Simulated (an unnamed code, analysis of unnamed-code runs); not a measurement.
# La2O3(110): segregation of N_O

How does the energy of N_O change with depth under the (110) face of La2O3? Model: a cell of 120 host atoms with 1 O taken out and 1 N put in, a symmetric slab with vacuum.

Program: the unnamed code. Level of theory: plane-wave PAW DFT, PBEsol; a slab with vacuum, neutral defects. Results are calculated unless marked as measured.

## 1. Set-up

The cell holds 120 atoms: 48 La, 71 O and 1 N. Its edges and angles: a = 12.224 Å, b = 13.617 Å, c = 23.000 Å, α = 90.0°, β = 90.0°, γ = 90.0°. It derives from La2O3 (space group P-3m1), repeated 2×2×1. Vacuum lies along c. Nearest the centre at fractional (0.488, 0.515, 0.692): N120 at 0.00 Å, La10 at 2.35 Å, La102 at 2.37 Å, La39 at 2.45 Å, O58 at 2.79 Å, O86 at 3.07 Å, La71 at 3.15 Å, O115 at 3.21 Å.

The cell's shortest repeat is 12.2 Å.

## 2. The clean slab

The slab is cut stoichiometric, symmetric and without a dipole, at the in-plane lattice of the database's bulk structure, and all its atoms relax. Miller indices refer to pymatgen's conventional standard cell, whose axes can be ordered otherwise than in the space-group symbol.

The input, slab/input.yaml:

```yaml
crystal:
  lattice:
    - [6.111954, 0.0, 0.0]
    - [0.0, 6.808307, 0.0]
    - [0.0, 0.0, 23.0]
  atoms:
    - { symbol: La, position: [0.7537643, 0.3333333, 0.3718225] }
    - { symbol: La, position: [0.7537643, 0.8333333, 0.2863708] }
    - { symbol: La, position: [0.2462357, 0.6666667, 0.3718225] }
    - { symbol: La, position: [0.2462357, 0.1666667, 0.2863708] }
    - { symbol: La, position: [0.7537643, 0.3333333, 0.5427258] }
    - { symbol: La, position: [0.7537643, 0.8333333, 0.4572742] }
    - { symbol: La, position: [0.2462357, 0.6666667, 0.5427258] }
    - { symbol: La, position: [0.2462357, 0.1666667, 0.4572742] }
    - { symbol: La, position: [0.7537643, 0.3333333, 0.7136292] }
    - { symbol: La, position: [0.7537643, 0.8333333, 0.6281775] }
    - { symbol: La, position: [0.2462357, 0.6666667, 0.7136292] }
    - { symbol: La, position: [0.2462357, 0.1666667, 0.6281775] }
    - { symbol: O, position: [0.3541094, 0.3333333, 0.3718225] }
    - { symbol: O, position: [0.3541094, 0.8333333, 0.2863708] }
    - { symbol: O, position: [0.6458907, 0.6666667, 0.3718225] }
    - { symbol: O, position: [0.6458907, 0.1666667, 0.2863708] }
    - { symbol: O, position: [0.0, 0.5, 0.2863708] }
    - { symbol: O, position: [0.0, 0.0, 0.3718225] }
    - { symbol: O, position: [0.3541094, 0.3333333, 0.5427258] }
    - { symbol: O, position: [0.3541094, 0.8333333, 0.4572742] }
    - { symbol: O, position: [0.6458907, 0.6666667, 0.5427258] }
    - { symbol: O, position: [0.6458907, 0.1666667, 0.4572742] }
    - { symbol: O, position: [0.0, 0.5, 0.4572742] }
    - { symbol: O, position: [0.0, 0.0, 0.5427258] }
    - { symbol: O, position: [0.3541094, 0.3333333, 0.7136292] }
    - { symbol: O, position: [0.3541094, 0.8333333, 0.6281775] }
    - { symbol: O, position: [0.6458907, 0.6666667, 0.7136292] }
    - { symbol: O, position: [0.6458907, 0.1666667, 0.6281775] }
    - { symbol: O, position: [0.0, 0.5, 0.6281775] }
    - { symbol: O, position: [0.0, 0.0, 0.7136292] }
basis:
  ecutwfc: 420
  xc_grid: 2
hamiltonian:
  xc: pbesol
  pseudopotentials: { kind: paw, paw: { folder: soft_1 }, xc_functional: pbe }
kpoints:
  mp_grid: { grid: [4, 4, 1] }
scf:
  occupations: { method: fermi_dirac, width: 0.01 }
  max_iter: 100
relax:
  f_tol: 0.01
  max_steps: 100
  random_displacement: { amplitude: 0.03, seed: 7698 }
output:
  forces: true
  eigenvalues: true
```

Run with:

```bash
> dft run input.yaml --threads 32 --pin off --max-ram 84787MiB --backend cuda --events-out ev --progress --plain --runs-dir out --max-vram 78GiB
```

Numbers of over 12 decimals in the logs are rounded to 6 here.

Output:

```text
[... repeated set-up lines and file paths are left out, and long positions are rounded to six places ...]
The last accepted step is kept in <dir> (removed where the run ends without a failure and the disk answers)
Engine: dft, aarch64-unknown-linux-gnu
Pseudopotentials: kind: paw
Pseudopotential: La, paw, valence charge 11, recommended cutoff 420 eV (normal), soft_1/La.paw
Pseudopotential: O, paw, valence charge 6, recommended cutoff 420 eV (normal), soft_1/O.paw
Functional definition: PBEsol
  exchange = pbesol_x
  correlation = pbesol_c
[...]
Crystal: 30 atoms, lattice volume = 957.077 Å³
Basis set: ecut = 420 eV, 18747 PW (Γ), exchange–correlation on 90×96×320 points (8 copies of the dense FFT grid, shifted against one another)
Bands: 150, of which v1, the nominal top of the filled ones, is band 120 counted from 1 (119 counted from 0)
Symmetry: 1 space group operations
k-points: 10 of 16 (time reversal used)
Non-local potential: La, projectors of the file, l = 0: 3, l = 1: 2, l = 2: 2, l = 3: 3
Non-local potential: O, projectors of the file, l = 0: 2, l = 1: 2, l = 2: 1
PAW form: soft (Blöchl's): semilocal exchange-correlation on the pseudo side does not see the compensation charge
PAW frozen core: La, regenerated for the run's functional, and the local potential with it (the file was generated under x = pbe(κ = 0.804, μ = 0.219515), c = pbe(β = 0.066725))
PAW frozen core: O, regenerated for the run's functional, and the local potential with it (the file was generated under x = pbe(κ = 0.804, μ = 0.219515), c = pbe(β = 0.066725))
PAW one-centre angular grid: La, 590 points (default); XC on 64 Gauss nodes
PAW one-centre angular grid: O, 110 points (default); XC on 64 Gauss nodes
Initial density: superposition of atomic densities (neutral atoms: chi_scale 0, normalization atom)
Initial wavefunctions: pseudopotential atomic-orbital guess
[...]
Functional: x = pbesol(κ = 0.804, μ = 0.123457), c = pbesol(β = 0.046)
SCF iter   1: F=—  HF=-84123.737404 eV  |F-HF|=—  |Δ(HF+E_count)|=         —  Δρ=1.09e-1  dr2=1.54e2  ethr=3.10e-3  ⟨swp⟩=7.5  Hψ=6566  notcnv=0  defer=152
preconditioner: auto → Resta (q_TF=auto, 2.167 Å⁻¹)  ε∞=2.5  [insulator: Δε(μ)=4.822 eV  Ē_g=14.198 eV  σ=0.010 eV  W_gap=1.00  n_scr=162 (ndim 8)  ℏωp=17.6 eV  f_vac=0.397  D(μ)=0.00/eV (n_scr^D=0)  ε∞_Penn≈2.5  vacuum switching on, ρ_ref=1.5e-2 e/Å³]
SCF iter   2: F=—  HF=-84090.948735 eV  |F-HF|=—  |Δ(HF+E_count)|=    3.28e1  Δρ=7.93e-2  dr2=4.01e1  ethr=3.10e-3  ⟨swp⟩=13.9  Hψ=6115  notcnv=0  defer=274
[...]
SCF iter  13: F=-84082.723412 eV  HF=-84082.723412 eV  |F-HF|=4.25e-9  |Δ(HF+E_count)|=   1.11e-7  Δρ=6.64e-6  dr2=4.21e-7  ethr=1.04e-9  ⟨swp⟩=6.1  Hψ=5378  notcnv=0
SCF 1 converged in 13 iterations: F = -84082.723412 eV  dr2 = 4.21e-7
[...]
relax step   1: F+E_penalty+E_count = -84082.72341171 eV  Δ(F+E_penalty+E_count) = +0.000e0 eV  max|allowed force component| = 1.948e0 eV/Å  Δτ_max = 0.0000 Å  (13 SCF iters, dr2 threshold 2.50e-6 eV, accepted)
[...]
relax step   2: F+E_penalty+E_count = -84084.36976802 eV  Δ(F+E_penalty+E_count) = -1.646e0 eV  max|allowed force component| = 1.437e0 eV/Å  Δτ_max = 0.1947 Å  (7 SCF iters, dr2 threshold 1.00e-4 eV, accepted)
[...]
relax step   5: F+E_penalty+E_count = -84085.13721915 eV  Δ(F+E_penalty+E_count) = -2.363e-2 eV  max|allowed force component| = 6.924e-2 eV/Å  Δτ_max = 0.2000 Å  (8 SCF iters, dr2 threshold 8.33e-7 eV, accepted)
[...]
relax step   8: F+E_penalty+E_count = -84085.13984908 eV  Δ(F+E_penalty+E_count) = -1.573e-4 eV  max|allowed force component| = 4.990e-3 eV/Å  Δτ_max = 0.0053 Å  (6 SCF iters, accepted)
[...]
k-point 9: bands = ["-27.2571", "-27.2557", "-27.0321", "-27.0290", [... 49 left out ...] "-9.8201", "-9.3071", "-9.3029", "-9.2541"]
--- Relaxed structure (8 steps of the walk, 8 accepted, 0 SCFs on fresh bases) ---
  F+E_penalty+E_count = -84085.13984908 eV   max|allowed force component| = 4.990e-3 eV/Å
  atoms:
    - { symbol: La, position: [0.757845, 0.334391, 0.367987] }
    - { symbol: La, position: [0.748998, 0.823335, 0.295319] }
    - { symbol: La, position: [0.241083, 0.665935, 0.370963] }
    - { symbol: La, position: [0.270269, 0.152682, 0.291842] }
    - { symbol: La, position: [0.749717, 0.333275, 0.539100] }
    - { symbol: La, position: [0.749912, 0.833535, 0.460645] }
    - { symbol: La, position: [0.246278, 0.667709, 0.540696] }
    - { symbol: La, position: [0.246529, 0.168021, 0.458771] }
    - { symbol: La, position: [0.748205, 0.322327, 0.704244] }
    - { symbol: La, position: [0.757099, 0.833370, 0.631728] }
    - { symbol: La, position: [0.269452, 0.651658, 0.707788] }
    - { symbol: La, position: [0.240296, 0.164927, 0.628509] }
    - { symbol: O, position: [0.354727, 0.324302, 0.370733] }
    - { symbol: O, position: [0.368293, 0.837290, 0.287892] }
    - { symbol: O, position: [0.634166, 0.670988, 0.375851] }
    - { symbol: O, position: [0.638802, 0.155395, 0.286786] }
    - { symbol: O, position: [-0.023421, 0.529843, 0.307205] }
    - { symbol: O, position: [0.003977, -0.005071, 0.364427] }
    - { symbol: O, position: [0.351608, 0.338086, 0.540679] }
    - { symbol: O, position: [0.351831, 0.838375, 0.458952] }
[...]
- { symbol: O, position: [0.637854, 0.654486, 0.712945] }
    - { symbol: O, position: [0.633312, 0.169776, 0.623720] }
    - { symbol: O, position: [0.002226, 0.493676, 0.635113] }
    - { symbol: O, position: [-0.024185, 0.028964, 0.692399] }
```

Wall time 14 s (1 × NVIDIA GB200 with 32 threads of Arm Neoverse V2, shared host); peak memory 1.2 GiB.

Step by step:

| step | energy less that of the first step (eV) | largest force component (eV/Å) |
| --- | --- | --- |
| 1 | 0.0000 | 1.9480 |
| 2 | -1.6464 | 1.4366 |
| 3 | -2.2507 | 0.6962 |
| 4 | -2.3902 | 0.1155 |
| 5 | -2.4138 | 0.0692 |
| 6 | -2.4141 | 0.0670 |
| 7 | -2.4163 | 0.0100 |
| 8 | -2.4164 | 0.0050 |

The atoms that moved most (Å, from the sites as typed, ahead of the random displacement, the mean shift of all atoms taken out):

| atom | dx | dy | dz | length |
| --- | --- | --- | --- | --- |
| O17 | -0.137 | 0.208 | 0.484 | 0.544 |
| O30 | -0.142 | 0.202 | -0.484 | 0.543 |
| La9 | -0.028 | -0.070 | -0.211 | 0.224 |
| La2 | -0.023 | -0.064 | 0.210 | 0.221 |
| La4 | 0.153 | -0.091 | 0.130 | 0.220 |
| La11 | 0.148 | -0.098 | -0.130 | 0.220 |
| O18 | 0.030 | -0.030 | -0.166 | 0.171 |
| O29 | 0.019 | -0.039 | 0.164 | 0.170 |

Final coordinates:

```xyz
30
Lattice="6.1120 0.0000 0.0000 0.0000 6.8083 0.0000 0.0000 0.0000 23.0000" Properties=species:S:1:pos:R:3
La    4.6319    2.2766    8.4637
La    4.5778    5.6055    6.7923
La    1.4735    4.5339    8.5322
La    1.6519    1.0395    6.7124
La    4.5822    2.2690   12.3993
La    4.5834    5.6750   10.5948
La    1.5052    4.5460   12.4360
La    1.5068    1.1439   10.5517
La    4.5730    2.1945   16.1976
La    4.6274    5.6738   14.5297
La    1.6469    4.4367   16.2791
La    1.4687    1.1229   14.4557
O     2.1681    2.2079    8.5269
O     2.2510    5.7005    6.6215
O     3.8760    4.5683    8.6446
O     3.9043    1.0580    6.5961
O    -0.1431    3.6073    7.0657
O     0.0243   -0.0345    8.3818
O     2.1490    2.3018   12.4356
O     2.1504    5.7079   10.5559
O     3.9490    4.5287   12.4909
O     3.9509    1.1263   10.4995
O     0.0095    3.4148   10.5769
O     0.0085    0.0092   12.4148
O     2.2448    2.2904   16.3666
O     2.1627    5.6042   14.4649
O     3.8985    4.4559   16.3977
O     3.8708    1.1559   14.3456
O     0.0136    3.3611   14.6076
O    -0.1478    0.1972   15.9252
```

With the common shift taken out, atoms move by up to 0.54 Å from the bulk-cut sites, and by up to 0.48 Å along the normal.

On a dense mesh the slab's energy differs by under 1 meV an atom, so the sampling is kept; the layers are compared at one sampling, where most of this error should cancel, which was not tested.

## 3. Does the supercell reconstruct?

The clean supercell is relaxed from displaced atoms, since a reconstruction that only the larger cell allows would otherwise be counted to the defect.

The input, pristine.relax/input.yaml:

```yaml
crystal:
  lattice:
    - [12.223908, 0.0, 0.0]
    - [0.0, 13.616614, 0.0]
    - [0.0, 0.0, 23.0]
  atoms:
    - { symbol: La, position: [0.37892252, 0.16719532, 0.36798736] }
    - { symbol: La, position: [0.37449897, 0.41166738, 0.29531861] }
    - { symbol: La, position: [0.12054146, 0.33296726, 0.37096319] }
    - { symbol: La, position: [0.13513474, 0.07634092, 0.29184205] }
[... 110 atom lines left out ...]
    - { symbol: O, position: [0.68364375, 0.66820367, 0.71159285] }
    - { symbol: O, position: [0.67692498, 0.91156989, 0.62890732] }
    - { symbol: O, position: [0.81892687, 0.82724314, 0.7129446] }
    - { symbol: O, position: [0.81665586, 0.58488784, 0.62371965] }
    - { symbol: O, position: [0.5011128, 0.74683813, 0.63511314] }
    - { symbol: O, position: [0.48790752, 0.51448189, 0.69239876] }
basis:
  ecutwfc: 420
  xc_grid: 2
hamiltonian:
  xc: pbesol
  pseudopotentials: { kind: paw, paw: { folder: soft_1 }, xc_functional: pbe }
kpoints:
  mp_grid: { grid: [2, 2, 1] }
scf:
  occupations: { method: fermi_dirac, width: 0.01 }
  max_iter: 80
output:
  forces: true
relax:
  f_tol: 0.015
  max_steps: 80
  random_displacement: { amplitude: 0.05, seed: 7707 }
```

Output:

```text
[...]
Crystal: 120 atoms, lattice volume = 3828.309 Å³
Basis set: ecut = 420 eV, 74873 PW (Γ), exchange–correlation on 180×192×320 points (8 copies of the dense FFT grid, shifted against one another)
Bands: 600, of which v1, the nominal top of the filled ones, is band 480 counted from 1 (479 counted from 0)
Symmetry: 1 space group operations
k-points: 4
[...]
SCF iter   1: F=—  HF=-336505.824333 eV  |F-HF|=—  |Δ(HF+E_count)|=         —  Δρ=1.10e-1  dr2=6.13e2  ethr=3.10e-3  ⟨swp⟩=7.5  Hψ=9911  notcnv=0  defer=301
[...]
SCF iter   2: F=—  HF=-336369.695871 eV  |F-HF|=—  |Δ(HF+E_count)|=    1.36e2  Δρ=7.49e-2  dr2=1.36e2  ethr=3.10e-3  ⟨swp⟩=12.2  Hψ=7816  notcnv=0  defer=440
[...]
SCF iter  12: F=-336339.014502 eV  HF=-336339.014500 eV  |F-HF|=1.76e-6  |Δ(HF+E_count)|=   6.89e-6  Δρ=7.31e-6  dr2=1.65e-6  ethr=5.86e-10  ⟨swp⟩=4.0  Hψ=7963  notcnv=0
[...]
- { symbol: La, position: [0.623492, 0.083695, 0.458627] }
    - { symbol: La, position: [0.874639, 0.161237, 0.704071] }
    - { symbol: La, position: [0.879022, 0.416693, 0.631550] }
[...]
- { symbol: O, position: [0.677361, 0.161662, 0.370458] }
    - { symbol: O, position: [0.683962, 0.418550, 0.287949] }
    - { symbol: O, position: [0.816952, 0.335025, 0.375799] }
    - { symbol: O, position: [0.819716, 0.076820, 0.286707] }
    - { symbol: O, position: [0.487928, 0.264982, 0.307053] }
    - { symbol: O, position: [0.502321, -0.003280, 0.364261] }
    - { symbol: O, position: [0.676034, 0.168870, 0.540505] }
    - { symbol: O, position: [0.675904, 0.418932, 0.458819] }
[...]
- { symbol: La, position: [0.874678, 0.661118, 0.704277] }
    - { symbol: La, position: [0.879027, 0.916702, 0.631632] }
    - { symbol: La, position: [0.635304, 0.825799, 0.707760] }
    - { symbol: La, position: [0.620642, 0.582520, 0.628626] }
[...]
- { symbol: O, position: [0.819557, 0.827187, 0.712838] }
    - { symbol: O, position: [0.817227, 0.584976, 0.623770] }
    - { symbol: O, position: [0.501866, 0.746935, 0.635262] }
    - { symbol: O, position: [0.488366, 0.514491, 0.692404] }
[key lines of the parts left out:]
SCF converged after 7 iterations
```

Elapsed: 14 s, on 1 × NVIDIA GB200 with 32 threads; peak memory 1.9 GiB.

Atoms end at most 0.01 Å from the small cell's positions, so the small cell's structure is at least a local minimum.

[end of part 1 of 3]

[Logs are printed without paths, hosts, clocks, repeated set-up lines and the standing remarks that a program may print on its own settings, such as how far it seeks lower states.]

[Hosts, paths, dates, database ids (printed as entryN), source tags and the programs' standing remarks are cut or masked in the printed files.]

[Maps of the electrostatic potential energy from the unnamed code leave out the sawtooth potential of an applied field or a dipole correction, so their vacuum need not be flat.]
